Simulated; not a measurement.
# H_N (+2) in a 72-atom cell of AlGaN2 (P3m1)

One charge state (+2) of a hydrogen on a lattice site in AlGaN2 (P3m1), run in a cell of 72 host atoms with 1 N taken out and 1 H put in.

Method: plane-wave PAW DFT, PBEsol; relaxation and single points of a defect supercell at fixed charge in a uniform background.

## (1) Set-up

The cell holds 72 atoms: 18 Al, 18 Ga, 35 N and 1 H. Cell: a = 9.440 Å, b = 9.440 Å, c = 10.193 Å, α = 90.0°, β = 90.0°, γ = 120.0°. It derives from AlGaN2 (space group P3m1). Nearest the centre at fractional (0.556, 0.444, 0.556): H39 at 0.00 Å, Al57 at 1.91 Å, Al33 at 1.91 Å, Al65 at 1.91 Å, Ga38 at 1.96 Å, N60 at 3.07 Å, N36 at 3.07 Å, N68 at 3.07 Å. The cell carries charge +2.

As a file:

```xyz
72
Lattice="9.4401 0.0000 0.0000 -4.7200 8.1753 0.0000 0.0000 0.0000 10.1926" Properties=species:S:1:pos:R:3 pbc="T T T"
Al    0.0000    0.0000    5.0939
Ga    1.5733    0.9084    2.5339
N     1.5733    0.9084    0.5736
N     0.0000    0.0000    3.1959
Al    0.0000    0.0000   10.1902
Ga    1.5733    0.9084    7.6302
N     1.5733    0.9084    5.6700
N     0.0000    0.0000    8.2923
Al   -1.5733    2.7251    5.0939
Ga    0.0000    3.6335    2.5339
N     0.0000    3.6335    0.5736
N    -1.5733    2.7251    3.1959
Al   -1.5733    2.7251   10.1902
Ga    0.0000    3.6335    7.6302
N     0.0000    3.6335    5.6700
N    -1.5733    2.7251    8.2923
Al   -3.1467    5.4502    5.0939
Ga   -1.5733    6.3586    2.5339
N    -1.5733    6.3586    0.5736
N    -3.1467    5.4502    3.1959
Al   -3.1467    5.4502   10.1902
Ga   -1.5733    6.3586    7.6302
N    -1.5733    6.3586    5.6700
N    -3.1467    5.4502    8.2923
Al    3.1467    0.0000    5.0939
Ga    4.7200    0.9084    2.5339
N     4.7200    0.9084    0.5736
N     3.1467    0.0000    3.1959
Al    3.1467    0.0000   10.1902
Ga    4.7200    0.9084    7.6302
N     4.7200    0.9084    5.6700
N     3.1467    0.0000    8.2923
Al    1.5733    2.7251    5.0939
Ga    3.1467    3.6335    2.5339
N     3.1467    3.6335    0.5736
N     1.5733    2.7251    3.1959
Al    1.5733    2.7251   10.1902
Ga    3.1467    3.6335    7.6302
H     3.1467    3.6335    5.6700
N     1.5733    2.7251    8.2923
Al    0.0000    5.4502    5.0939
Ga    1.5733    6.3586    2.5339
N     1.5733    6.3586    0.5736
N     0.0000    5.4502    3.1959
Al    0.0000    5.4502   10.1902
Ga    1.5733    6.3586    7.6302
N     1.5733    6.3586    5.6700
N     0.0000    5.4502    8.2923
Al    6.2934    0.0000    5.0939
Ga    7.8667    0.9084    2.5339
N     7.8667    0.9084    0.5736
N     6.2934    0.0000    3.1959
Al    6.2934    0.0000   10.1902
Ga    7.8667    0.9084    7.6302
N     7.8667    0.9084    5.6700
N     6.2934    0.0000    8.2923
Al    4.7200    2.7251    5.0939
Ga    6.2934    3.6335    2.5339
N     6.2934    3.6335    0.5736
N     4.7200    2.7251    3.1959
Al    4.7200    2.7251   10.1902
Ga    6.2934    3.6335    7.6302
N     6.2934    3.6335    5.6700
N     4.7200    2.7251    8.2923
Al    3.1467    5.4502    5.0939
Ga    4.7200    6.3586    2.5339
N     4.7200    6.3586    0.5736
N     3.1467    5.4502    3.1959
Al    3.1467    5.4502   10.1902
Ga    4.7200    6.3586    7.6302
N     4.7200    6.3586    5.6700
N     3.1467    5.4502    8.2923
```

The host's dielectric constants go in as inputs: (5.11, 5.11, 5.28) for the electrons alone, (9.11, 9.11, 10.27) with the ions, from a response run on this crystal (DFPT, PBEsol) at that run's own cell.

The cell's shortest repeat is 9.4 Å.

## (2) Geometry, PBEsol

Random displacements of about 0.05 Å break the site symmetry at the start, so that the relaxation can reach a distorted minimum if there is one. Forces are taken at one point at (¼, ¼, ¼). The cell holds 2 electrons fewer than the neutral one, with a uniform background that keeps it neutral on the whole.

Input file qp2.relax/input.yaml:

```yaml
crystal:
  lattice:
    - [9.44005648, 0.0, 0.0]
    - [-4.72002824, 8.17532872, 0.0]
    - [0.0, 0.0, 10.19263602]
  atoms:
    - { symbol: Al, position: [0.0, 0.0, 0.49976451] }
    - { symbol: Ga, position: [0.22222222, 0.11111111, 0.24860215] }
    - { symbol: "N", position: [0.22222222, 0.11111111, 0.05627952] }
    - { symbol: "N", position: [0.0, 0.0, 0.31355382] }
    - { symbol: Al, position: [0.0, 0.0, 0.99976451] }
    - { symbol: Ga, position: [0.22222222, 0.11111111, 0.74860215] }
    - { symbol: "N", position: [0.22222222, 0.11111111, 0.55627952] }
    - { symbol: "N", position: [0.0, 0.0, 0.81355382] }
    - { symbol: Al, position: [0.0, 0.33333333, 0.49976451] }
    - { symbol: Ga, position: [0.22222222, 0.44444444, 0.24860215] }
    - { symbol: "N", position: [0.22222222, 0.44444444, 0.05627952] }
    - { symbol: "N", position: [0.0, 0.33333333, 0.31355382] }
    - { symbol: Al, position: [0.0, 0.33333333, 0.99976451] }
    - { symbol: Ga, position: [0.22222222, 0.44444444, 0.74860215] }
    - { symbol: "N", position: [0.22222222, 0.44444444, 0.55627952] }
    - { symbol: "N", position: [0.0, 0.33333333, 0.81355382] }
    - { symbol: Al, position: [0.0, 0.66666667, 0.49976451] }
    - { symbol: Ga, position: [0.22222222, 0.77777778, 0.24860215] }
    - { symbol: "N", position: [0.22222222, 0.77777778, 0.05627952] }
    - { symbol: "N", position: [0.0, 0.66666667, 0.31355382] }
    - { symbol: Al, position: [0.0, 0.66666667, 0.99976451] }
    - { symbol: Ga, position: [0.22222222, 0.77777778, 0.74860215] }
    - { symbol: "N", position: [0.22222222, 0.77777778, 0.55627952] }
    - { symbol: "N", position: [0.0, 0.66666667, 0.81355382] }
    - { symbol: Al, position: [0.33333333, 0.0, 0.49976451] }
    - { symbol: Ga, position: [0.55555556, 0.11111111, 0.24860215] }
    - { symbol: "N", position: [0.55555556, 0.11111111, 0.05627952] }
    - { symbol: "N", position: [0.33333333, 0.0, 0.31355382] }
    - { symbol: Al, position: [0.33333333, 0.0, 0.99976451] }
    - { symbol: Ga, position: [0.55555556, 0.11111111, 0.74860215] }
    - { symbol: "N", position: [0.55555556, 0.11111111, 0.55627952] }
    - { symbol: "N", position: [0.33333333, 0.0, 0.81355382] }
    - { symbol: Al, position: [0.33333333, 0.33333333, 0.49976451] }
    - { symbol: Ga, position: [0.55555556, 0.44444444, 0.24860215] }
    - { symbol: "N", position: [0.55555556, 0.44444444, 0.05627952] }
    - { symbol: "N", position: [0.33333333, 0.33333333, 0.31355382] }
    - { symbol: Al, position: [0.33333333, 0.33333333, 0.99976451] }
    - { symbol: Ga, position: [0.55555556, 0.44444444, 0.74860215] }
    - { symbol: H, position: [0.55555556, 0.44444444, 0.55627952] }
    - { symbol: "N", position: [0.33333333, 0.33333333, 0.81355382] }
    - { symbol: Al, position: [0.33333333, 0.66666667, 0.49976451] }
    - { symbol: Ga, position: [0.55555556, 0.77777778, 0.24860215] }
    - { symbol: "N", position: [0.55555556, 0.77777778, 0.05627952] }
    - { symbol: "N", position: [0.33333333, 0.66666667, 0.31355382] }
    - { symbol: Al, position: [0.33333333, 0.66666667, 0.99976451] }
    - { symbol: Ga, position: [0.55555556, 0.77777778, 0.74860215] }
    - { symbol: "N", position: [0.55555556, 0.77777778, 0.55627952] }
    - { symbol: "N", position: [0.33333333, 0.66666667, 0.81355382] }
    - { symbol: Al, position: [0.66666667, 0.0, 0.49976451] }
    - { symbol: Ga, position: [0.88888889, 0.11111111, 0.24860215] }
    - { symbol: "N", position: [0.88888889, 0.11111111, 0.05627952] }
    - { symbol: "N", position: [0.66666667, 0.0, 0.31355382] }
    - { symbol: Al, position: [0.66666667, 0.0, 0.99976451] }
    - { symbol: Ga, position: [0.88888889, 0.11111111, 0.74860215] }
    - { symbol: "N", position: [0.88888889, 0.11111111, 0.55627952] }
    - { symbol: "N", position: [0.66666667, 0.0, 0.81355382] }
    - { symbol: Al, position: [0.66666667, 0.33333333, 0.49976451] }
    - { symbol: Ga, position: [0.88888889, 0.44444444, 0.24860215] }
    - { symbol: "N", position: [0.88888889, 0.44444444, 0.05627952] }
    - { symbol: "N", position: [0.66666667, 0.33333333, 0.31355382] }
    - { symbol: Al, position: [0.66666667, 0.33333333, 0.99976451] }
    - { symbol: Ga, position: [0.88888889, 0.44444444, 0.74860215] }
    - { symbol: "N", position: [0.88888889, 0.44444444, 0.55627952] }
    - { symbol: "N", position: [0.66666667, 0.33333333, 0.81355382] }
    - { symbol: Al, position: [0.66666667, 0.66666667, 0.49976451] }
    - { symbol: Ga, position: [0.88888889, 0.77777778, 0.24860215] }
    - { symbol: "N", position: [0.88888889, 0.77777778, 0.05627952] }
    - { symbol: "N", position: [0.66666667, 0.66666667, 0.31355382] }
    - { symbol: Al, position: [0.66666667, 0.66666667, 0.99976451] }
    - { symbol: Ga, position: [0.88888889, 0.77777778, 0.74860215] }
    - { symbol: "N", position: [0.88888889, 0.77777778, 0.55627952] }
    - { symbol: "N", position: [0.66666667, 0.66666667, 0.81355382] }
  host:
    repeats: [3, 3, 2]
    atoms:
      - { symbol: Al, position: [0.0, 0.0, 0.99952902] }
      - { symbol: Ga, position: [0.66666667, 0.33333333, 0.4972043] }
      - { symbol: "N", position: [0.66666667, 0.33333333, 0.11255905] }
      - { symbol: "N", position: [0.0, 0.0, 0.62710764] }
total_charge: 2
basis:
  ecutwfc: 420
  xc_grid: 2
hamiltonian:
  xc: pbesol
kpoints:
  mp_grid: { grid: [1, 1, 1], shift: [0.25, 0.25, 0.25] }
scf:
  occupations: { method: fixed }
  max_iter: 60
output:
  forces: true
  charged_corrections:
    epsilon: [5.11, 5.11, 5.28]
    static_epsilon: [9.11, 9.11, 10.27]
    defect_position: [0.555556, 0.444444, 0.55628]
relax:
  f_tol: 0.02
  max_steps: 80
  random_displacement: { amplitude: 0.05, seed: 7235 }
checkpoint:
  write: "../qp2.relax.run"
  compress: false
  write_wavefunctions: true
  write_every: 100000
```

Command:

```
$ dft run input.yaml --threads 4 --pin off --max-ram 7536MiB --backend cpu --events-out ev --progress --plain --runs-dir out
```

Numbers of over 12 decimals in the logs are rounded to 6 here.

What it wrote:

```text
[... repeated set-up lines and file paths are left out, and long positions are rounded to six places ...]
Engine: dft, aarch64-unknown-linux-gnu
Pseudopotentials: kind: paw
Pseudopotential: Al, paw, valence charge 3, recommended cutoff 420 eV (normal), Al.paw
Pseudopotential: Ga, paw, valence charge 13, recommended cutoff 420 eV (normal), Ga.paw
Pseudopotential: N, paw, valence charge 5, recommended cutoff 420 eV (normal), N.paw
Pseudopotential: H, paw, valence charge 1, recommended cutoff 420 eV (normal), H.paw
Functional definition: PBEsol
  exchange = pbesol_x
  correlation = pbesol_c
Crystal: 72 atoms, lattice volume = 786.622 Å³
Basis set: ecut = 420 eV, 15335 PW (Γ), exchange–correlation on 128×128×144 points (8 copies of the dense FFT grid, shifted against one another)
Bands: 303, of which v1, the nominal top of the filled ones, is band 231 counted from 1 (230 counted from 0)
Symmetry: 1 space group operations
k-points: 1
Non-local potential: Al, projectors of the file, l = 0: 2, l = 1: 2, l = 2: 1
Non-local potential: Ga, projectors of the file, l = 0: 2, l = 1: 2, l = 2: 3, l = 3: 1
Non-local potential: N, projectors of the file, l = 0: 2, l = 1: 2, l = 2: 1
Non-local potential: H, projectors of the file, l = 0: 2, l = 1: 1
PAW form: soft (Blöchl's): semilocal exchange-correlation on the pseudo side does not see the compensation charge
PAW frozen core: Al, regenerated for the run's functional, and the local potential with it (the file was generated under x = pbe(κ = 0.804, μ = 0.219515), c = pbe(β = 0.066725))
PAW frozen core: Ga, regenerated for the run's functional, and the local potential with it (the file was generated under x = pbe(κ = 0.804, μ = 0.219515), c = pbe(β = 0.066725))
PAW frozen core: N, regenerated for the run's functional, and the local potential with it (the file was generated under x = pbe(κ = 0.804, μ = 0.219515), c = pbe(β = 0.066725))
PAW one-centre angular grid: Al, 110 points (default); XC on 64 Gauss nodes
PAW one-centre angular grid: Ga, 590 points (default); XC on 64 Gauss nodes
PAW one-centre angular grid: N, 110 points (default); XC on 64 Gauss nodes
PAW one-centre angular grid: H, 110 points (default); XC on 64 Gauss nodes
Initial density: superposition of atomic densities (neutral atoms scaled as one to the charged cell's electrons: chi_scale 0, normalization atom), corrected by the library's trained network
Initial wavefunctions: pseudopotential atomic-orbital guess
Functional: x = pbesol(κ = 0.804, μ = 0.123457), c = pbesol(β = 0.046)
SCF iter   1: F=—  HF=-90170.349052 eV  |F-HF|=—  |Δ(HF+E_count)|=         —  Δρ=1.61e-2  dr2=4.16e0  ethr=1.77e-3  ⟨swp⟩=5.0  Hψ=999  notcnv=0  defer=70
preconditioner: auto → Resta (q_TF=auto, 2.497 Å⁻¹)  ε∞=4.3  [insulator: Δε(μ)=2.571 eV  Ē_g=15.761 eV  n_scr=212 (ndim 8)  ℏωp=28.5 eV  f_vac=0.000  ε∞_Penn≈4.3]
SCF iter   2: F=—  HF=-90169.220738 eV  |F-HF|=—  |Δ(HF+E_count)|=    1.13e0  Δρ=5.39e-3  dr2=7.88e-1  ethr=9.01e-4  ⟨swp⟩=4.0  Hψ=523  notcnv=0  defer=70
SCF iter   3: F=—  HF=-90168.955261 eV  |F-HF|=—  |Δ(HF+E_count)|=   2.65e-1  Δρ=3.14e-3  dr2=1.23e-1  ethr=1.71e-4  ⟨swp⟩=3.0  Hψ=506  notcnv=0  defer=70
SCF iter   4: F=—  HF=-90168.913252 eV  |F-HF|=—  |Δ(HF+E_count)|=   4.20e-2  Δρ=1.32e-3  dr2=1.45e-2  ethr=2.65e-5  ⟨swp⟩=3.0  Hψ=527  notcnv=0  defer=70
SCF iter   5: F=—  HF=-90168.911650 eV  |F-HF|=—  |Δ(HF+E_count)|=   1.60e-3  Δρ=5.07e-4  dr2=2.18e-3  ethr=3.13e-6  ⟨swp⟩=2.0  Hψ=468  notcnv=0  defer=70
SCF iter   6: F=—  HF=-90168.910438 eV  |F-HF|=—  |Δ(HF+E_count)|=   1.21e-3  Δρ=1.40e-4  dr2=1.90e-4  ethr=4.72e-7  ⟨swp⟩=2.0  Hψ=468  notcnv=0  defer=70
SCF iter   7: F=—  HF=-90168.910422 eV  |F-HF|=—  |Δ(HF+E_count)|=   1.55e-5  Δρ=6.74e-5  dr2=3.69e-5  ethr=4.10e-8  ⟨swp⟩=2.0  Hψ=466  notcnv=0  defer=70
SCF iter   8: F=-90168.910416 eV  HF=-90168.910419 eV  |F-HF|=2.86e-6  |Δ(HF+E_count)|=   3.60e-6  Δρ=2.84e-5  dr2=6.42e-6  ethr=2.16e-9  ⟨swp⟩=4.0  Hψ=999  notcnv=0
SCF 1 converged in 8 iterations: F = -90168.910416 eV  dr2 = 6.42e-6
  greatest PAW one-centre occupation: 0.996 electrons in one spin orbital (limit 2), on the Ga atom at site 37 (counted from 0), in its partial waves of l = 2
relax step   1: F+E_penalty+E_count = -90168.91041568 eV  Δ(F+E_penalty+E_count) = +0.000e0 eV  max|allowed force component| = 3.344e0 eV/Å  Δτ_max = 0.0000 Å  (8 SCF iters, dr2 threshold 1.00e-5 eV, accepted)
[... the SCF cycles and remarks between the steps are left out from here to the last step ...]
relax step   2: F+E_penalty+E_count = -90171.54441770 eV  Δ(F+E_penalty+E_count) = -2.634e0 eV  max|allowed force component| = 1.484e0 eV/Å  Δτ_max = 0.1961 Å  (7 SCF iters, dr2 threshold 1.00e-4 eV, accepted)
relax step   3: F+E_penalty+E_count = -90172.22839453 eV  Δ(F+E_penalty+E_count) = -6.840e-1 eV  max|allowed force component| = 3.916e-1 eV/Å  Δτ_max = 0.1013 Å  (6 SCF iters, dr2 threshold 1.00e-4 eV, accepted)
relax step   4: F+E_penalty+E_count = -90172.27861916 eV  Δ(F+E_penalty+E_count) = -5.022e-2 eV  max|allowed force component| = 1.626e-1 eV/Å  Δτ_max = 0.1044 Å  (5 SCF iters, dr2 threshold 1.07e-5 eV, accepted)
relax step   5: F+E_penalty+E_count = -90172.27130909 eV  Δ(F+E_penalty+E_count) = +7.310e-3 eV  max|allowed force component| = 2.090e-1 eV/Å  Δτ_max = 0.0717 Å  (6 SCF iters, dr2 threshold 1.84e-6 eV, rejected (line search))
relax step   6: F+E_penalty+E_count = -90172.28725104 eV  Δ(F+E_penalty+E_count) = -8.632e-3 eV  max|allowed force component| = 1.042e-1 eV/Å  Δτ_max = 0.0346 Å  (7 SCF iters, accepted)
relax step   7: F+E_penalty+E_count = -90172.29122930 eV  Δ(F+E_penalty+E_count) = -3.978e-3 eV  max|allowed force component| = 1.581e-2 eV/Å  Δτ_max = 0.0295 Å  (5 SCF iters, dr2 threshold 1.87e-6 eV, accepted)
iter 1 solved again at ethr=2.46e-10 eV; its pass at ethr=3.10e-3 eV (dr2=1.14e-6 eV) is discarded
SCF iter   1: F=—  HF=-90172.292278 eV  |F-HF|=—  |Δ(HF+E_count)|=         —  Δρ=1.12e-5  dr2=1.14e-6  ethr=2.46e-10  ⟨swp⟩=1.0  Hψ=685  notcnv=0  defer=68
SCF iter   2: F=—  HF=-90172.291230 eV  |F-HF|=—  |Δ(HF+E_count)|=   1.05e-3  Δρ=5.26e-6  dr2=2.55e-7  ethr=2.46e-10  ⟨swp⟩=2.0  Hψ=466  notcnv=0  defer=68
SCF iter   3: F=-90172.291230 eV  HF=-90172.291230 eV  |F-HF|=1.99e-8  |Δ(HF+E_count)|=   9.08e-9  Δρ=2.97e-6  dr2=9.01e-8  ethr=2.16e-11  ⟨swp⟩=3.0  Hψ=769  notcnv=0
SCF 8 converged in 3 iterations: F = -90172.291230 eV  dr2 = 9.01e-8
relax step   8: F+E_penalty+E_count = -90172.29122989 eV  Δ(F+E_penalty+E_count) = -5.947e-7 eV  max|allowed force component| = 1.593e-2 eV/Å  Δτ_max = 0.0000 Å  (3 SCF iters, accepted)
NSCF: frozen V_eff on 1 k-points
the band table was solved once a step of the walk had ended and its energy, with any forces and stress, was formed, with the checks that follow a solve (1352 applications of the Hamiltonian). They found nothing against the state; [...]
SCF converged after 3 iterations
Free energy (F): -90172.291230 eV
Harris-Foulkes:  -90172.291230 eV  (|F-HF|=1.99e-8)
Internal energy: -90172.291230 eV  (E = F + TS)
E sigma→0 (E₀):  -90172.291230 eV
Fermi energy:    8.059354 eV
--- Per-component energies (eV) ---
  E_band       = -67.668209
  E_kinetic    = 7145.981206
  E_local      = -46544.077153  (includes V_loc(G=0)·N_el)
  E_nonlocal   = 9512.259222
  E_hartree    = 21167.492537
  E_xc         = -4040.163828
  E_vxc        = -4253.520391  (∫ρ·V_xc dr)
  E_paw        = -47640.436539  (= ΣΔE_a)
  E_vpaw       = -8263.296726  (= ΣTr[D̂ρ^β])
  E_aug_tail   = 0.001057  (compensation charges beyond the density's cutoff)
  E_ewald      = -29790.209294
  E_core_change = 16.861562  (= ΣΔE_core)
  E_smearing   = -0.000000  (= −TS)
  E_closure    = 0.000000  (closes the sum)
  E_deformation_potential = 35.032901  (in the stress; not in F)
  Σ components = -90172.291230   (vs F -90172.291230, Δ=0.00e0)
--- Forces (eV/Å), atoms counted from 1 ---
  atom   1  Al    -0.01194910     0.00742198    -0.00258463
  atom   2  Ga     0.00142882     0.00209295     0.00486530
  [... 4 atoms left out ...]
  atom   7  N      0.00725223    -0.00041451    -0.00251983
  [... 25 atoms left out ...]
  atom  33  Al    -0.01418802    -0.00185941    -0.00918431
  atom  34  Ga     0.00539941     0.00093681    -0.00478796
  [... 1 atom left out ...]
  atom  36  N      0.01167883     0.00501782     0.00611971
  [... 1 atom left out ...]
  atom  38  Ga    -0.00087958    -0.00216633     0.00527200
  atom  39  H      0.00187732    -0.00563847    -0.01493289
  [... 17 atoms left out ...]
  atom  57  Al    -0.01447848     0.00498114     0.00105235
  [... 2 atoms left out ...]
  atom  60  N     -0.00343068    -0.00046392    -0.00363918
  [... 4 atoms left out ...]
  atom  65  Al    -0.00659966     0.01020898    -0.00330518
  [... 2 atoms left out ...]
  atom  68  N     -0.00019094    -0.00541846    -0.00187877
  [... 4 atoms left out ...]
  max |Σ_I F_I| component: 4.20e-4 eV/Å
--- Charged-cell corrections in eV (Makov–Payne, q = +2.000 e, ε = [9.110, 9.110, 10.270]) ---
  F (periodic)     = -90172.291230  (uncorrected; the corrections below are reported, never added to it)
  E_corr1          = +0.938709  (monopole, q²α_M/2ε̄L, of the cell on which ε is isotropic)
  F Makov-Payne    = -90171.352521  (F + E_corr1; no measured alignment; for a localised charge, not one spread in a band: unchecked)
  no potential alignment in this run, which stands beside a crystal: run the host's input off dft write-host-input, and read the two finished runs by dft place-levels (neither reads a slab, a wire or a sheet, whose cell leaves a vacuum)
--- Band table (eV) ---
  k-point 0: bands = ["-7.1174", "-6.9264", "-6.8234", "-6.7888", [... 295 left out ...] "17.4650", "17.5635", "17.6123", "17.6459"]
--- Relaxed structure (8 steps of the walk, 7 accepted, 0 SCFs on fresh bases) ---
  F+E_penalty+E_count = -90172.29122989 eV   max|allowed force component| = 1.593e-2 eV/Å
  atoms:
    - { symbol: Al, position: [0.000252, -0.000182, 0.499237] }
    - { symbol: Ga, position: [0.221177, 0.108544, 0.246603] }
    [... 4 atoms left out ...]
    - { symbol: N, position: [0.223225, 0.110724, 0.556442] }
    [... 25 atoms left out ...]
    - { symbol: Al, position: [0.310259, 0.321229, 0.492225] }
    - { symbol: Ga, position: [0.555485, 0.444356, 0.245821] }
    [... 1 atom left out ...]
    - { symbol: N, position: [0.334357, 0.333729, 0.312020] }
    [... 1 atom left out ...]
    - { symbol: Ga, position: [0.555592, 0.444531, 0.781170] }
    - { symbol: H, position: [0.556622, 0.443880, 0.547988] }
    [... 17 atoms left out ...]
    - { symbol: Al, position: [0.678406, 0.321790, 0.492052] }
    [... 2 atoms left out ...]
    - { symbol: N, position: [0.666202, 0.333835, 0.311857] }
    [... 4 atoms left out ...]
    - { symbol: Al, position: [0.678896, 0.689824, 0.492239] }
    [... 2 atoms left out ...]
    - { symbol: N, position: [0.666252, 0.665455, 0.312104] }
    [... 4 atoms left out ...]
```

It took 79 s on 4 threads of Arm Neoverse V2, shared host; peak memory 1.6 GiB; 5 min of CPU time.

Relaxation path:

```tsv
step	energy less that of the first step (eV)	largest force component (eV/Å)
1	0.0000	3.3436
2	-2.6340	1.4835
3	-3.3180	0.3916
4	-3.3682	0.1626
5	-3.3609	0.2090
6	-3.3768	0.1042
7	-3.3808	0.0158
8	-3.3808	0.0159
```

Relaxation step 5 was tried and not accepted.

The atoms that moved most (Å, from the sites as typed, ahead of the random displacement, the mean shift of all atoms taken out):

```tsv
atom	dx	dy	dz	length
Ga38	-0.002	0.002	0.337	0.337
Al65	0.004	0.190	-0.071	0.203
Al33	-0.163	-0.098	-0.071	0.203
Al57	0.163	-0.093	-0.073	0.202
H39	0.010	-0.004	-0.079	0.080
Al61	0.026	-0.015	0.029	0.042
Al69	0.002	0.028	0.028	0.040
Al37	-0.024	-0.016	0.028	0.040
```

The largest force component ends at 0.0159 eV/Å, within the tolerance of 0.02 eV/Å. The energy fell by 3.38 eV, counted from the randomly displaced start.

Neighbours of H39 at the end:

```tsv
atom	distance (Å)
Al57	2.074
Al65	2.089
Al33	2.093
Ga38	2.377
N60	3.003
N68	3.010
N36	3.014
Ga34	3.080
N63	3.136
N31	3.137
```

(Part 1 of 2 ends here.)

[Logs are printed without paths, hosts, clocks, repeated set-up lines and the standing remarks that a program may print on its own settings, such as how far it seeks lower states.]

[Hosts, paths, dates, database ids (printed as entryN), source tags and the programs' standing remarks are cut or masked in the printed files.]

[A defect's name tells the site on which it was built; relaxed atoms can leave that site.]

[For some hosts the program warned that the k-mesh of the response run may be too coarse for force constants and the static dielectric constant; such warnings are not shown here.]
